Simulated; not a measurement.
## The substitutional impurity C_Ga in GaN (F-43m) at charge −1

Aim: the structure, spin and electronic states of C_Ga in GaN (F-43m) with charge −1. The model is a cell of 54 host atoms with 1 Ga taken out and 1 C put in.

Calculated with an electronic-structure code; plane-wave PAW DFT, r2SCAN; relaxation and single points of a defect supercell at fixed charge in a uniform background.

## (1) The structure

The cell holds 54 atoms: 26 Ga, 27 N and 1 C. Its edges and angles: a = 9.542 Å, b = 9.542 Å, c = 9.542 Å, α = 60.0°, β = 60.0°, γ = 60.0°. It derives from GaN (space group F-43m). Nearest the centre at fractional (0.333, 0.667, 0.667): C35 at 0.00 Å, N30 at 1.95 Å, N18 at 1.95 Å, N34 at 1.95 Å, N36 at 1.95 Å, Ga33 at 3.18 Å, Ga17 at 3.18 Å, Ga29 at 3.18 Å. The cell carries charge −1.

Coordinates:

```xyz
54
Lattice="0.0000 6.7473 6.7473 6.7473 0.0000 6.7473 6.7473 6.7473 0.0000" Properties=species:S:1:pos:R:3 pbc="T T T"
Ga    0.0000    0.0000    0.0000
N     1.1245    1.1245    1.1245
Ga    2.2491    2.2491    0.0000
N     3.3736    3.3736    1.1245
Ga    4.4982    4.4982    0.0000
N     5.6227    5.6227    1.1245
Ga    2.2491    0.0000    2.2491
N     3.3736    1.1245    3.3736
Ga    4.4982    2.2491    2.2491
N     5.6227    3.3736    3.3736
Ga    6.7473    4.4982    2.2491
N     7.8718    5.6227    3.3736
Ga    4.4982    0.0000    4.4982
N     5.6227    1.1245    5.6227
Ga    6.7473    2.2491    4.4982
N     7.8718    3.3736    5.6227
Ga    8.9964    4.4982    4.4982
N    10.1209    5.6227    5.6227
Ga    0.0000    2.2491    2.2491
N     1.1245    3.3736    3.3736
Ga    2.2491    4.4982    2.2491
N     3.3736    5.6227    3.3736
Ga    4.4982    6.7473    2.2491
N     5.6227    7.8718    3.3736
Ga    2.2491    2.2491    4.4982
N     3.3736    3.3736    5.6227
Ga    4.4982    4.4982    4.4982
N     5.6227    5.6227    5.6227
Ga    6.7473    6.7473    4.4982
N     7.8718    7.8718    5.6227
Ga    4.4982    2.2491    6.7473
N     5.6227    3.3736    7.8718
Ga    6.7473    4.4982    6.7473
N     7.8718    5.6227    7.8718
C     8.9964    6.7473    6.7473
N    10.1209    7.8718    7.8718
Ga    0.0000    4.4982    4.4982
N     1.1245    5.6227    5.6227
Ga    2.2491    6.7473    4.4982
N     3.3736    7.8718    5.6227
Ga    4.4982    8.9964    4.4982
N     5.6227   10.1209    5.6227
Ga    2.2491    4.4982    6.7473
N     3.3736    5.6227    7.8718
Ga    4.4982    6.7473    6.7473
N     5.6227    7.8718    7.8718
Ga    6.7473    8.9964    6.7473
N     7.8718   10.1209    7.8718
Ga    4.4982    4.4982    8.9964
N     5.6227    5.6227   10.1209
Ga    6.7473    6.7473    8.9964
N     7.8718    7.8718   10.1209
Ga    8.9964    8.9964    8.9964
N    10.1209   10.1209   10.1209
```

Screening for the image-charge correction: ε∞ = 6.00, ε0 = 10.56, computed on the host (DFPT, PBEsol, on the r2SCAN cell), and a cell off the functional's own equilibrium shifts the ionic part.

The cell's shortest repeat is 9.5 Å.

## (2) Geometry, r2SCAN

Random displacements of about 0.05 Å break the site symmetry at the start, so that the relaxation can reach a distorted minimum if there is one. Forces are taken on a 2×2×2 shifted mesh. The cell holds 1 electron more than the neutral one, with a uniform background that keeps it neutral on the whole.

qm1.relax/input.yaml

```yaml
crystal:
  lattice:
    - [0.0, 2.24909694, 2.24909694]
    - [2.24909694, 0.0, 2.24909694]
    - [2.24909694, 2.24909694, 0.0]
  atoms:
    - { symbol: Ga, position: [0.0, 0.0, 0.0] }
    - { symbol: "N", position: [0.25, 0.25, 0.25] }
  supercell: [3, 3, 3]
  defects: [{ substitution: { at: 34, symbol: C } }]
total_charge: -1
basis:
  ecutwfc: 500
  xc_grid: 2
hamiltonian:
  xc: r2scan
  pseudopotentials: { kind: paw, paw: { folder: soft_1 } }
kpoints:
  mp_grid: { grid: [2, 2, 2], shift: [0.5, 0.5, 0.5] }
scf:
  occupations: { method: fixed }
  max_iter: 60
output:
  forces: true
  charged_corrections: { epsilon: 6.0, static_epsilon: 10.56 }
relax:
  f_tol: 0.02
  max_steps: 80
  random_displacement: { amplitude: 0.05, seed: 2833 }
checkpoint:
  write: "../qm1.relax.run"
  compress: false
  write_wavefunctions: true
  write_every: 100000
```

On the command line:

```
dft run input.yaml --threads 4 --pin off --max-ram 7536MiB --backend cpu --events-out ev --progress --plain --runs-dir out
```

Numbers of over 12 decimals in the logs are rounded to 6 here.

The log of the run:

```text
[... repeated set-up lines and file paths are left out, and long positions are rounded to six places ...]
Engine: dft, aarch64-unknown-linux-gnu
Pseudopotentials: kind: paw
Pseudopotential: Ga, paw, valence charge 13, recommended cutoff 500 eV (meta_gga), soft_1/Ga.paw
Pseudopotential: N, paw, valence charge 5, recommended cutoff 500 eV (meta_gga), soft_1/N.paw
Pseudopotential: C, paw, valence charge 4, recommended cutoff 500 eV (meta_gga), soft_1/C.paw
Functional definition: r2SCAN
  parameter k0 = 0.174
  parameter k1 = 0.065
  parameter a1 = 4.9479
  exchange = r2scan_x(k0 = k0, k1 = k1, a1 = a1)
  correlation = r2scan_c
Crystal: 54 atoms, lattice volume = 614.353 Å³
Basis set: ecut = 500 eV, 15593 PW (Γ), exchange–correlation on 144×144×144 points (8 copies of the dense FFT grid, shifted against one another)
Bands: 293, of which v1, the nominal top of the filled ones, is band 239 counted from 1 (238 counted from 0)
Symmetry: 1 space group operations
k-points: 4 of 8 (time reversal used)
Non-local potential: Ga, projectors of the file, l = 0: 2, l = 1: 2, l = 2: 3, l = 3: 1
Non-local potential: N, projectors of the file, l = 0: 2, l = 1: 2, l = 2: 1
Non-local potential: C, projectors of the file, l = 0: 2, l = 1: 2, l = 2: 1
PAW form: soft (Blöchl's): semilocal exchange-correlation on the pseudo side does not see the compensation charge
PAW frozen core: Ga, regenerated for the run's functional (the file was generated under x = pbe(κ = 0.804, μ = 0.219515), c = pbe(β = 0.066725))
PAW frozen core: N, regenerated for the run's functional (the file was generated under x = pbe(κ = 0.804, μ = 0.219515), c = pbe(β = 0.066725))
PAW frozen core: C, regenerated for the run's functional (the file was generated under x = pbe(κ = 0.804, μ = 0.219515), c = pbe(β = 0.066725))
PAW one-centre angular grid: Ga, 590 points (default); XC on 160 Gauss nodes
PAW one-centre angular grid: N, 302 points (default); XC on 160 Gauss nodes
PAW one-centre angular grid: C, 302 points (default); XC on 219 of its mesh's 2255 points in the sphere
Initial density: superposition of atomic densities (chi_scale 0.1, normalization cell, long waves kept (reshape's long-wave potential 0.25 eV rms))
Initial wavefunctions: pseudopotential atomic-orbital guess
Functional: x = r2scan, c = r2scan; τ floored in thin density (d = 2e-4 eV/Å³)
SCF iter   1: F=—  HF=-109214.616759 eV  |F-HF|=—  |Δ(HF+E_count)|=         —  Δρ=1.11e-1  dr2=7.26e1  dr2_τ=7.85e0  ethr=3.10e-3  ⟨swp⟩=4.0  Hψ=3069  notcnv=0  defer=200
preconditioner: auto → Resta (q_TF=auto, 2.617 Å⁻¹)  ε∞=4.5  [insulator: Δε(μ)=0.082 eV  Ē_g=17.544 eV  n_scr=168 (ndim 8)  ℏωp=32.8 eV  f_vac=0.000  ε∞_Penn≈4.5]
SCF iter   2: F=—  HF=-109201.196433 eV  |F-HF|=—  |Δ(HF+E_count)|=    1.34e1  Δρ=5.02e-2  dr2=8.80e0  dr2_τ=1.20e0  ethr=3.10e-3  ⟨swp⟩=3.0  Hψ=2263  notcnv=0  defer=206
SCF iter   3: F=—  HF=-109202.235553 eV  |F-HF|=—  |Δ(HF+E_count)|=    1.04e0  Δρ=2.10e-2  dr2=1.90e0  dr2_τ=1.09e-1  ethr=1.84e-3  ⟨swp⟩=2.0  Hψ=1625  notcnv=0  defer=200
SCF iter   4: F=—  HF=-109202.237750 eV  |F-HF|=—  |Δ(HF+E_count)|=   2.20e-3  Δρ=4.32e-3  dr2=1.37e-1  dr2_τ=1.91e-2  ethr=3.98e-4  ⟨swp⟩=2.2  Hψ=1162  notcnv=0  defer=208
SCF iter   5: F=—  HF=-109202.248803 eV  |F-HF|=—  |Δ(HF+E_count)|=   1.11e-2  Δρ=2.45e-3  dr2=2.52e-2  dr2_τ=2.75e-3  ethr=2.87e-5  ⟨swp⟩=2.2  Hψ=2157  notcnv=0  defer=208
SCF iter   6: F=—  HF=-109202.256722 eV  |F-HF|=—  |Δ(HF+E_count)|=   7.92e-3  Δρ=1.23e-3  dr2=9.54e-3  dr2_τ=1.33e-3  ethr=5.27e-6  ⟨swp⟩=2.2  Hψ=1900  notcnv=0  defer=208
SCF iter   7: F=—  HF=-109202.255277 eV  |F-HF|=—  |Δ(HF+E_count)|=   1.44e-3  Δρ=1.66e-4  dr2=1.59e-4  dr2_τ=1.68e-5  ethr=2.00e-6  ⟨swp⟩=2.2  Hψ=1846  notcnv=0  defer=208
SCF iter   8: F=—  HF=-109202.255354 eV  |F-HF|=—  |Δ(HF+E_count)|=   7.66e-5  Δρ=7.40e-5  dr2=2.80e-5  dr2_τ=4.23e-6  ethr=3.34e-8  ⟨swp⟩=2.0  Hψ=1970  notcnv=0  defer=208
SCF iter   9: F=-109202.255366 eV  HF=-109202.255367 eV  |F-HF|=1.26e-6  |Δ(HF+E_count)|=   1.30e-5  Δρ=2.77e-5  dr2=4.24e-6  dr2_τ=3.60e-7  ethr=2.09e-9  ⟨swp⟩=4.0  Hψ=3943  notcnv=0
SCF 1 converged in 9 iterations: F = -109202.255366 eV  dr2 = 4.24e-6
  greatest PAW one-centre occupation: 0.994 electrons in one spin orbital (limit 2), on the Ga atom at site 0 (counted from 0), in its partial waves of l = 2
relax step   1: F+E_penalty+E_count = -109202.25536555 eV  Δ(F+E_penalty+E_count) = +0.000e0 eV  max|allowed force component| = 2.107e0 eV/Å  Δτ_max = 0.0000 Å  (9 SCF iters, dr2 threshold 1.00e-5 eV, accepted)
[... the SCF cycles and remarks between the steps are left out from here to the last step ...]
relax step   2: F+E_penalty+E_count = -109203.32543391 eV  Δ(F+E_penalty+E_count) = -1.070e0 eV  max|allowed force component| = 9.072e-1 eV/Å  Δτ_max = 0.0579 Å  (6 SCF iters, dr2 threshold 1.00e-4 eV, accepted)
relax step   3: F+E_penalty+E_count = -109203.61748783 eV  Δ(F+E_penalty+E_count) = -2.921e-1 eV  max|allowed force component| = 6.981e-1 eV/Å  Δτ_max = 0.2000 Å  (7 SCF iters, dr2 threshold 5.14e-5 eV, accepted)
relax step   4: F+E_penalty+E_count = -109203.77688746 eV  Δ(F+E_penalty+E_count) = -1.594e-1 eV  max|allowed force component| = 6.142e-1 eV/Å  Δτ_max = 0.0892 Å  (6 SCF iters, dr2 threshold 9.03e-5 eV, accepted)
relax step   5: F+E_penalty+E_count = -109203.97642116 eV  Δ(F+E_penalty+E_count) = -1.995e-1 eV  max|allowed force component| = 5.377e-1 eV/Å  Δτ_max = 0.1380 Å  (6 SCF iters, dr2 threshold 1.00e-4 eV, accepted)
relax step   6: F+E_penalty+E_count = -109203.48250102 eV  Δ(F+E_penalty+E_count) = +4.939e-1 eV  max|allowed force component| = 6.320e0 eV/Å  Δτ_max = 0.1953 Å  (7 SCF iters, dr2 threshold 1.00e-4 eV, rejected (line search))
relax step   7: F+E_penalty+E_count = -109204.14706242 eV  Δ(F+E_penalty+E_count) = -1.706e-1 eV  max|allowed force component| = 5.737e-1 eV/Å  Δτ_max = 0.0715 Å  (10 SCF iters, accepted)
relax step   8: F+E_penalty+E_count = -109204.27654098 eV  Δ(F+E_penalty+E_count) = -1.295e-1 eV  max|allowed force component| = 3.882e-1 eV/Å  Δτ_max = 0.0975 Å  (6 SCF iters, dr2 threshold 1.00e-4 eV, accepted)
relax step   9: F+E_penalty+E_count = -109204.36945601 eV  Δ(F+E_penalty+E_count) = -9.292e-2 eV  max|allowed force component| = 1.916e-1 eV/Å  Δτ_max = 0.1500 Å  (6 SCF iters, dr2 threshold 6.90e-5 eV, accepted)
relax step  10: F+E_penalty+E_count = -109204.38636725 eV  Δ(F+E_penalty+E_count) = -1.691e-2 eV  max|allowed force component| = 3.707e-1 eV/Å  Δτ_max = 0.1241 Å  (6 SCF iters, dr2 threshold 8.94e-6 eV, accepted)
relax step  11: F+E_penalty+E_count = -109204.40147915 eV  Δ(F+E_penalty+E_count) = -1.511e-2 eV  max|allowed force component| = 6.278e-2 eV/Å  Δτ_max = 0.0551 Å  (5 SCF iters, dr2 threshold 3.35e-5 eV, accepted)
relax step  12: F+E_penalty+E_count = -109204.40279885 eV  Δ(F+E_penalty+E_count) = -1.320e-3 eV  max|allowed force component| = 3.912e-2 eV/Å  Δτ_max = 0.0137 Å  (7 SCF iters, accepted)
SCF iter   1: F=—  HF=-109204.402829 eV  |F-HF|=—  |Δ(HF+E_count)|=         —  Δρ=6.18e-4  dr2=1.56e-3  dr2_τ=2.51e-3  ethr=3.25e-6  ⟨swp⟩=5.0  Hψ=2644  notcnv=0  defer=208
SCF iter   2: F=—  HF=-109204.403029 eV  |F-HF|=—  |Δ(HF+E_count)|=   2.00e-4  Δρ=2.76e-4  dr2=2.19e-4  dr2_τ=2.56e-5  ethr=3.26e-7  ⟨swp⟩=2.0  Hψ=2239  notcnv=0  defer=207
SCF iter   3: F=—  HF=-109204.403018 eV  |F-HF|=—  |Δ(HF+E_count)|=   1.14e-5  Δρ=1.11e-4  dr2=4.43e-5  dr2_τ=4.81e-6  ethr=4.58e-8  ⟨swp⟩=2.0  Hψ=1934  notcnv=0  defer=194
SCF iter   4: F=—  HF=-109204.402973 eV  |F-HF|=—  |Δ(HF+E_count)|=   4.47e-5  Δρ=2.59e-5  dr2=3.19e-6  dr2_τ=3.64e-7  ethr=9.28e-9  ⟨swp⟩=2.0  Hψ=1934  notcnv=0  defer=194
SCF iter   5: F=—  HF=-109204.402974 eV  |F-HF|=—  |Δ(HF+E_count)|=   9.83e-7  Δρ=8.18e-6  dr2=3.66e-7  dr2_τ=3.93e-8  ethr=6.68e-10  ⟨swp⟩=2.0  Hψ=1934  notcnv=0  defer=194
SCF iter   6: F=-109204.402974 eV  HF=-109204.402974 eV  |F-HF|=2.78e-8  |Δ(HF+E_count)|=   5.94e-8  Δρ=2.89e-6  dr2=4.24e-8  dr2_τ=5.74e-9  ethr=2.09e-11  ⟨swp⟩=4.0  Hψ=4056  notcnv=0
SCF 13 converged in 6 iterations: F = -109204.402974 eV  dr2 = 4.24e-8
relax step  13: F+E_penalty+E_count = -109204.40297387 eV  Δ(F+E_penalty+E_count) = -1.750e-4 eV  max|allowed force component| = 1.944e-2 eV/Å  Δτ_max = 0.0087 Å  (6 SCF iters, accepted)
NSCF: frozen V_eff on 4 k-points
the band table was solved once a step of the walk had ended and its energy, with any forces and stress, was formed, with the checks that follow a solve (4734 applications of the Hamiltonian). They found nothing against the state; [...]
iter 1 solved again at ethr=8.89e-12 eV; its pass at ethr=3.10e-3 eV (dr2=4.25e-8 eV) is discarded
SCF iter   1: F=—  HF=-109204.402974 eV  |F-HF|=—  |Δ(HF+E_count)|=         —  Δρ=2.89e-6  dr2=4.24e-8  dr2_τ=5.73e-9  ethr=8.89e-12  ⟨swp⟩=1.0  Hψ=3252  notcnv=0
SCF iter   2: F=-109204.402974 eV  HF=-109204.402974 eV  |F-HF|=5.57e-9  |Δ(HF+E_count)|=   4.09e-9  Δρ=1.17e-6  dr2=7.11e-9  dr2_τ=9.29e-10  ethr=8.86e-12  ⟨swp⟩=4.0  Hψ=3270  notcnv=0
SCF 14 converged in 2 iterations: F = -109204.402974 eV  dr2 = 7.11e-9
NSCF: frozen V_eff on 4 k-points
the band table was solved once a step of the walk had ended and its energy, with any forces and stress, was formed, with the checks that follow a solve (3550 applications of the Hamiltonian). They found nothing against the state; [...]
SCF converged after 2 iterations
Free energy (F): -109204.402974 eV
Harris-Foulkes:  -109204.402974 eV  (|F-HF|=5.57e-9)
Internal energy: -109204.402974 eV  (E = F + TS)
E sigma→0 (E₀):  -109204.402974 eV
Fermi energy:    11.001166 eV
--- Per-component energies (eV) ---
  E_band       = -502.559990
  E_kinetic    = 6478.761805
  E_local      = -38064.308137  (includes V_loc(G=0)·N_el)
  E_nonlocal   = -1316.634585
  E_hartree    = 23884.698345
  E_xc         = -3125.594215
  E_vxc        = -3799.862155  (∫ρ·V_xc dr)
  E_paw        = -55905.513605  (= ΣΔE_a)
  E_vpaw       = -11778.092922  (= ΣTr[D̂ρ^β])
  E_aug_tail   = 0.000533  (compensation charges beyond the density's cutoff)
  E_vtau       = 208.179221  (kinetic-family band-sum trace: ∫τ·v_τ [+ j·A + Jᵃ·Aᵃ] dr)
  E_ewald      = -41138.010393
  E_core_change = -17.802722  (= ΣΔE_core)
  E_smearing   = -0.000000  (= −TS)
  E_closure    = -0.000000  (closes the sum)
  E_deformation_potential = -17.794577  (in the stress; not in F)
  Σ components = -109204.402974   (vs F -109204.402974, Δ=0.00e0)
--- Forces (eV/Å), atoms counted from 1 ---
  atom   1  Ga     0.00072998     0.00080504    -0.00025890
  atom   2  N     -0.00054265     0.00047891     0.00010834
  [... 14 atoms left out ...]
  atom  17  Ga     0.00238652     0.00418931     0.00383300
  atom  18  N     -0.01635176     0.01140066     0.01520972
  [... 6 atoms left out ...]
  atom  25  Ga     0.00325642     0.00219107    -0.00282784
  [... 3 atoms left out ...]
  atom  29  Ga    -0.00162278    -0.00322747    -0.00291448
  atom  30  N      0.00420995    -0.00520151     0.00126611
  [... 2 atoms left out ...]
  atom  33  Ga    -0.00260008    -0.00215469    -0.00279266
  atom  34  N      0.00561598     0.00068506    -0.00339405
  atom  35  C      0.01957899    -0.01411745    -0.01815659
  atom  36  N     -0.00216362    -0.00527546    -0.00576596
  [... 10 atoms left out ...]
  atom  47  Ga    -0.00338182     0.00299345     0.00260459
  [... 7 atoms left out ...]
  max |Σ_I F_I| component: 6.12e-3 eV/Å
--- Charged-cell corrections in eV (Makov–Payne, q = -1.000 e, ε = 10.560) ---
  F (periodic)     = -109204.402974  (uncorrected; the corrections below are reported, never added to it)
  E_corr1          = +0.231646  (monopole, q²α_M/2εL)
  F Makov-Payne    = -109204.171328  (F + E_corr1; no measured alignment; for a localised charge, not one spread in a band: unchecked)
  no potential alignment in this run, which stands beside a crystal: run the host's input off dft write-host-input, and read the two finished runs by dft place-levels (neither reads a slab, a wire or a sheet, whose cell leaves a vacuum)
--- Band table (eV) ---
  k-point 0: bands = ["-10.0604", "-7.5497", "-7.1352", "-7.0229", [... 285 left out ...] "18.5731", "18.7114", "18.7642", "18.8963"]
  k-point 1: bands = ["-10.0599", "-7.3971", "-7.2420", "-7.1357", [... 285 left out ...] "18.3316", "18.4507", "18.6562", "18.9956"]
  [... further k-points left out ...]
--- Relaxed structure (13 steps of the walk, 12 accepted, 0 SCFs on fresh bases) ---
  F+E_penalty+E_count = -109204.40297387 eV   max|allowed force component| = 1.944e-2 eV/Å
  atoms:
    - { symbol: Ga, position: [0.002514, -0.001331, -0.000274] }
    - { symbol: N, position: [0.086975, 0.081382, 0.082446] }
    [... 14 atoms left out ...]
    - { symbol: Ga, position: [-0.002394, 0.658884, 0.659962] }
    - { symbol: N, position: [0.083687, 0.749549, 0.750718] }
    [... 6 atoms left out ...]
    - { symbol: Ga, position: [0.339770, 0.331820, -0.004941] }
    [... 3 atoms left out ...]
    - { symbol: Ga, position: [0.339803, 0.331843, 0.666555] }
    - { symbol: N, position: [0.425421, 0.392042, 0.757938] }
    [... 2 atoms left out ...]
    - { symbol: Ga, position: [0.339776, 0.665501, 0.332898] }
    - { symbol: N, position: [0.425466, 0.756914, 0.392957] }
    - { symbol: C, position: [0.245912, 0.694417, 0.695330] }
    - { symbol: N, position: [0.424159, 0.756208, 0.757275] }
    [... 10 atoms left out ...]
    - { symbol: Ga, position: [0.661647, 0.336942, 0.667268] }
    [... 7 atoms left out ...]
```

Wall time 11 min (4 threads of Arm Neoverse V1, shared host); peak memory 5.1 GiB.

Relaxation path:

| step | energy less that of the first step (eV) | largest force component (eV/Å) |
| --- | --- | --- |
| 1 | 0.0000 | 2.1073 |
| 2 | -1.0701 | 0.9072 |
| 3 | -1.3621 | 0.6981 |
| 4 | -1.5215 | 0.6142 |
| 5 | -1.7211 | 0.5377 |
| 6 | -1.2271 | 6.3202 |
| 7 | -1.8917 | 0.5737 |
| 8 | -2.0212 | 0.3882 |
| 9 | -2.1141 | 0.1916 |
| 10 | -2.1310 | 0.3707 |
| 11 | -2.1461 | 0.0628 |
| 12 | -2.1474 | 0.0391 |
| 13 | -2.1476 | 0.0194 |

Relaxation step 6 was tried and not accepted.

The atoms that moved most (Å, from the sites as typed, ahead of the random displacement, the mean shift of all atoms taken out):

| atom | dx | dy | dz | length |
| --- | --- | --- | --- | --- |
| C35 | 0.389 | -0.403 | -0.402 | 0.689 |
| N34 | -0.105 | -0.107 | 0.107 | 0.184 |
| N30 | -0.104 | 0.106 | -0.106 | 0.183 |
| N36 | 0.099 | 0.093 | 0.093 | 0.165 |
| Ga13 | 0.069 | 0.092 | -0.068 | 0.134 |
| Ga5 | 0.069 | -0.068 | 0.092 | 0.133 |
| Ga17 | -0.090 | -0.068 | -0.068 | 0.131 |
| Ga53 | 0.009 | -0.040 | -0.040 | 0.057 |

The largest force component ends at 0.0194 eV/Å, within the tolerance of 0.02 eV/Å. The energy fell by 2.15 eV, counted from the randomly displaced start.

Neighbours of C35 at the end:

| atom | distance (Å) |
| --- | --- |
| N18 | 1.264 |
| N36 | 2.439 |
| N30 | 2.444 |
| N34 | 2.444 |
| Ga17 | 2.750 |
| Ga5 | 2.762 |
| Ga13 | 2.763 |
| Ga33 | 3.232 |
| Ga29 | 3.233 |
| Ga21 | 3.242 |
| Ga25 | 3.243 |
| Ga23 | 3.250 |
| Ga31 | 3.250 |

Among the atoms that came to bonding distance: N18–C35 1.26 Å (from 1.95).

(Continued in part 2 of 2.)

[Logs are printed without paths, hosts, clocks, repeated set-up lines and the standing remarks that a program may print on its own settings, such as how far it seeks lower states.]

[Hosts, paths, dates, database ids (printed as entryN), source tags and the programs' standing remarks are cut or masked in the printed files.]

[A defect's name tells the site on which it was built; relaxed atoms can leave that site.]

[For some hosts the program warned that the k-mesh of the response run may be too coarse for force constants and the static dielectric constant; such warnings are not shown here.]
